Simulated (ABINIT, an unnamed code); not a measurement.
# How the form of the self-energy moves the gap of CaF2 (Fluorite), part 2 of 2

Aim: compare treatments of exchange, screening and correlation for the gap of CaF2 (Fluorite).

ABINIT 10.8.3; PBE and many-body steps on it, plane waves. Known limits of the many-body steps: not at the basis limit.

So far. Step 5 (G0W0, Hybertsen-Louie plasmon pole): Against G0W0 in ABINIT (6×6×6 mesh, 161 bands, screening to 212.2 eV, Godby-Needs plasmon pole), the gap moves by +0.636 eV. Step 6 (G0W0, Engel-Farid plasmon pole): Against G0W0 in ABINIT (6×6×6 mesh, 161 bands, screening to 212.2 eV, Godby-Needs plasmon pole), the gap moves by +0.124 eV.

## 7. One-shot Hartree-Fock

This step: one-shot Hartree-Fock on PBE, plane waves, norm-conserving pseudopotentials.

run.abi

```
acell 3*1.0 Angstrom
rprim 
  -0.000000000000 2.731000000000 2.731000000000
  2.731000000000 0.000000000000 2.731000000000
  2.731000000000 2.731000000000 -0.000000000000
ntypat 2
znucl 20 9
natom 3
typat 1 2 2
xred 
  0.000000000000 0.000000000000 0.000000000000
  0.250000000000 0.250000000000 0.250000000000
  0.750000000000 0.750000000000 0.750000000000
pp_dirpath "pseudos"
pseudos "Ca.upf, F.upf"
ecut 36
ngkpt 6 6 6
nshiftk 1
shiftk 0 0 0
kptopt 1
chksymbreak 0
istwfk *1
occopt 1
irdwfk 1
optdriver 4
nband 16
gwcalctyp 5
ecutsigx 36
symsigma 1
nkptgw 2
kptgw 
  0.5000000000 0.5000000000 0.0000000000
  0.0000000000 0.0000000000 0.0000000000
bdgw 
  10 14
  10 15
ixc_sigma 40
fftgw 31
indata_prefix "in"
outdata_prefix "out"
tmpdata_prefix "tmp"
```

Command:

```
> OMP_NUM_THREADS=1 mpirun -n 4 abinit run.abi > log
```

Log:

```text
.Version 10.8.3 of ABINIT. v10.8.2 released Aug 2026.

 Symmetries : space group Fm -3 m (#225); Bravais cF (face-center cubic)
[... echo of the input left out ...]
== DATASET  1 ==================================================================
-   mpi_nproc: 4, omp_nthreads: 1 (-1 if OMP is not activated)

--- !DatasetInfo
iteration_state: {dtset: 1, }
dimensions: {natom: 3, nkpt: 16, mband: 16, nsppol: 1, nspinor: 1, nspden: 1, mpw: 2874, }
cutoff_energies: {ecut:  36.0, pawecutdg:  -1.0, }
[...]
Band     E0 <VxcDFT>   SigX SigC(E0)      Z dSigC/dE  Sig(E)    E-E0       E
[...]
14  10.399 -14.763  -7.265   0.000   1.000   0.000  -7.265   7.498  17.897
       15  10.399 -14.763  -7.265   0.000   1.000   0.000  -7.265   7.498  17.897

== END DATASET(S) ==============================================================
================================================================================

 -outvars: echo values of variables after computation  --------
           etotal      0.0000000000E+00
            nband          16
             nkpt          16
          spgroup         225
 [... the other variables as echoed above ...]

 Calculation completed.
```

Hardware: 4 MPI ranks of Intel Xeon 6975P-C (Granite Rapids), shared host.

This step gave:

| Property | Result |
| --- | --- |
| quasiparticle gap on the points computed | 19.08 eV |
| starting gap on the mesh | 7.332 eV |
| k of the valence top | 0.5, 0.5, 0 |
| k of the conduction bottom | 0, 0, 0 |
| least direct quasiparticle gap on the computed points | 19.36 eV |

Against G0W0 in ABINIT (6×6×6 mesh, 161 bands, screening to 212.2 eV, Godby-Needs plasmon pole), the gap moves by +8.742 eV.

## 8. Screening, 6×6×6 mesh, 161 bands, screening to 212.2 eV

This step: RPA screening on PBE, plane waves, norm-conserving pseudopotentials.

Edit run.abi of step 7 so:

```diff
@@ -24,16 +24,14 @@
 irdwfk 1
-optdriver 4
-nband 16
-gwcalctyp 5
-ecutsigx 36
-symsigma 1
-nkptgw 2
-kptgw 
-  0.5000000000 0.5000000000 0.0000000000
-  0.0000000000 0.0000000000 0.0000000000
-bdgw 
-  10 14
-  10 15
-ixc_sigma 40
-fftgw 31
+optdriver 3
+nband 161
+ecuteps 7.8
+inclvkb 2
+awtr 1
+symchi 1
+gwcalctyp 2
+nfreqre 16
+freqremax 40 eV
+nfreqim 8
+spmeth 1
+nomegasf 120
 indata_prefix "in"
```

Log:

```text
.Version 10.8.3 of ABINIT. v10.8.2 released Aug 2026.

 Symmetries : space group Fm -3 m (#225); Bravais cF (face-center cubic)
[... echo of the input left out ...]
== DATASET  1 ==================================================================
-   mpi_nproc: 4, omp_nthreads: 1 (-1 if OMP is not activated)

--- !DatasetInfo
iteration_state: {dtset: 1, }
dimensions: {natom: 3, nkpt: 16, mband: 161, nsppol: 1, nspinor: 1, nspden: 1, mpw: 2874, }
cutoff_energies: {ecut:  36.0, pawecutdg:  -1.0, }
electrons: {nelect:   2.40000000E+01, charge:   0.00000000E+00, occopt:   1.00000000E+00, tsmear:   1.00000000E-02, }

 SCREENING: Calculation of the susceptibility and dielectric matrices

 Based on a program developped by R.W. Godby, V. Olevano, G. Onida, and L. Reining.
 Incorporated in ABINIT by V. Olevano, G.-M. Rignanese, and M. Torrent.
.Using double precision arithmetic ; gwpc =  8

[... cell and pseudopotentials left out ...]
--------------------------------------------------------------------------------

 ==== K-mesh for the wavefunctions ====
 Number of points in the irreducible wedge :    16
[... list of points left out ...]
 Together with 48 symmetry operations and time-reversal symmetry
 yields   216 points in the full Brillouin Zone.

 ==== Q-mesh for the screening function ====
 Number of points in the irreducible wedge :    16
[... list of points left out ...]
 Together with 48 symmetry operations and time-reversal symmetry
 yields   216 points in the full Brillouin Zone.

 setmesh: FFT mesh size selected  =    30x   30x   30
          total number of points  =        27000

 vcoul_init : cutoff-mode = AUXILIARY_FUNCTION
 q-points for optical limit:   1
     1)      0.000010    0.000020    0.000030

- screening: taking advantage of time-reversal symmetry
- Maximum band index for partially occupied states nbvw = 12
- Remaining bands to be divided among processors   nbcw = 149
- Number of bands treated by each node ~37

 Number of electrons calculated from density =   24.0000; Expected =   24.0000
 average of density, n =  0.087301
 r_s =    1.3984
 omega_plasma =   28.5013 [eV]

 calculating chi0 at frequencies [eV] :
  1    0.000000E+00    0.000000E+00
  2    2.666667E+00    0.000000E+00
  3    5.333333E+00    0.000000E+00
[...]
23    0.000000E+00    7.258797E+01
 24    0.000000E+00    1.022046E+02

--------------------------------------------------------------------------------
  q-point number  1        q = ( 0.000000, 0.000000, 0.000000) [r.l.u.]
--------------------------------------------------------------------------------
[... chi0 elements left out ...]
  [... further frequencies ...]

 No. of calculated frequencies >  15, stop printing
 For q-point:  0.000010 0.000020 0.000030
  dielectric constant =   2.1835
  dielectric constant without local fields =   2.3707

  Average fulfillment of the sum rule on Im[epsilon] for q-point    1 :     73.10  [%]
[... wings left out ...]
  q-point number  2        q = ( 0.166667, 0.000000, 0.000000) [r.l.u.]
--------------------------------------------------------------------------------
[... chi0 elements left out ...]
  [... further frequencies ...]

 No. of calculated frequencies >  15, stop printing
  Average fulfillment of the sum rule on Im[epsilon] for q-point    2 :     82.83  [%]

 [... 14 further q-points ...]
```

Hardware: 4 MPI ranks.

Numbers from this step:

| Quantity | Value |
| --- | --- |
| ε∞ with local fields, on this mesh, along the program's q direction | 2.183 |
| the same without local fields | 2.371 |
| plasma frequency | 28.50 eV |
| plane waves in the screening matrix | 283 |

## 9. G0W0, contour deformation

This step: G0W0 on PBE, plane waves, norm-conserving pseudopotentials.

Edit run.abi of step 8 so:

```diff
@@ -24,14 +24,16 @@
 irdwfk 1
-optdriver 3
+optdriver 4
 nband 161
+gwcalctyp 2
+ecutsigx 36
+symsigma 1
+nkptgw 2
+kptgw 
+  0.5000000000 0.5000000000 0.0000000000
+  0.0000000000 0.0000000000 0.0000000000
+bdgw 
+  10 14
+  10 15
 ecuteps 7.8
-inclvkb 2
-awtr 1
-symchi 1
-gwcalctyp 2
-nfreqre 16
-freqremax 40 eV
-nfreqim 8
-spmeth 1
-nomegasf 120
+irdscr 1
 indata_prefix "in"
```

Log:

```text
.Version 10.8.3 of ABINIT. v10.8.2 released Aug 2026.

 Symmetries : space group Fm -3 m (#225); Bravais cF (face-center cubic)
[... echo of the input left out ...]
== DATASET  1 ==================================================================
-   mpi_nproc: 4, omp_nthreads: 1 (-1 if OMP is not activated)

--- !DatasetInfo
iteration_state: {dtset: 1, }
dimensions: {natom: 3, nkpt: 16, mband: 161, nsppol: 1, nspinor: 1, nspden: 1, mpw: 2874, }
cutoff_energies: {ecut:  36.0, pawecutdg:  -1.0, }
[...]
Band     E0 <VxcDFT>   SigX SigC(E0)      Z dSigC/dE  Sig(E)    E-E0       E
[...]
15  10.399 -14.763  -7.265  -4.044   0.851  -0.175 -11.825   2.938  13.338
       15   0.000   0.000   0.000  -0.001   0.000   0.000  -0.001  -0.001  -0.001

== END DATASET(S) ==============================================================
================================================================================

 -outvars: echo values of variables after computation  --------
           etotal      0.0000000000E+00
            nband         161
             nkpt          16
          spgroup         225
 [... the other variables as echoed above ...]

 Calculation completed.
```

This step gave:

- G0W0 gap on the points computed: 10.32 eV
- starting gap on the mesh: 7.332 eV
- k of the valence top: 0.5, 0.5, 0
- k of the conduction bottom: 0, 0, 0
- least direct G0W0 gap on the computed points: 10.63 eV

Against G0W0 in ABINIT (6×6×6 mesh, 161 bands, screening to 212.2 eV, Godby-Needs plasmon pole), the gap moves by −0.017 eV.

## 10. The runs together

```csv
run,mesh,bands,screening cutoff (eV),DFT gap (eV),gap on the mesh (eV),direct (eV),ε∞ used
"G0W0, Godby-Needs plasmon pole",6×6×6,161,212.2,7.332,10.341,10.661,2.18
"G0W0, Hybertsen-Louie plasmon pole",6×6×6,161,212.2,7.332,10.977,11.295,2.18
"G0W0, Engel-Farid plasmon pole",6×6×6,161,212.2,7.332,10.465,10.789,2.18
one-shot Hartree-Fock,6×6×6,-,-,7.332,19.083,19.360,-
"G0W0, contour deformation",6×6×6,161,212.2,7.332,10.324,10.634,2.18
```

## 11. What came out

| Property | Result |
| --- | --- |
| G0W0, Godby-Needs plasmon pole | 10.341 eV |
| G0W0, Hybertsen-Louie plasmon pole | 10.977 eV |
| G0W0, Engel-Farid plasmon pole | 10.465 eV |
| one-shot Hartree-Fock | 19.083 eV |
| G0W0, contour deformation | 10.324 eV |
| known limits | not at the basis limit |

In words: G0W0, Hybertsen-Louie plasmon pole: +0.636 eV against G0W0, Godby-Needs plasmon pole. G0W0, Engel-Farid plasmon pole: +0.124 eV against G0W0, Godby-Needs plasmon pole. One-shot Hartree-Fock: +8.742 eV against G0W0, Godby-Needs plasmon pole. G0W0, contour deformation: −0.017 eV against G0W0, Godby-Needs plasmon pole. Bare exchange alone opens the gap to 19.08 eV; against G0W0, correlation takes back 8.74 eV. Bands and cutoff are finite, so the gap is not at the basis limit. The miss can reach some tenths of an eV and take either sign; the mesh is an error of its own. In the G0W0 runs levels were corrected at 2 k points alone, so a gap called «on the mesh» is the least over those, and an edge elsewhere would be missed.

[Paths, hosts, dates, memory and timing lines, banners, echoed tables and standing remarks are left out of the program output.]

[Logs are printed without paths, hosts, clocks, repeated set-up lines and the standing remarks that a program may print on its own settings, such as how far it seeks lower states.]

[Runs of the session that timed out or met a known fault of the program may be left out.]

[Hosts, paths, dates, database ids (printed as entryN), source tags and the programs' standing remarks are cut or masked in the printed files.]

[G0W0 gaps are taken among the corrected bands and points alone; a level outside them can change the order at an edge.]

[Where the unnamed code stands beside ABINIT at settings called matched, ABINIT's density can come from a denser mesh and the files from another edition; pairs whose starting gaps differed by over 0.03 eV were left out, so agreement reads better than it is.]
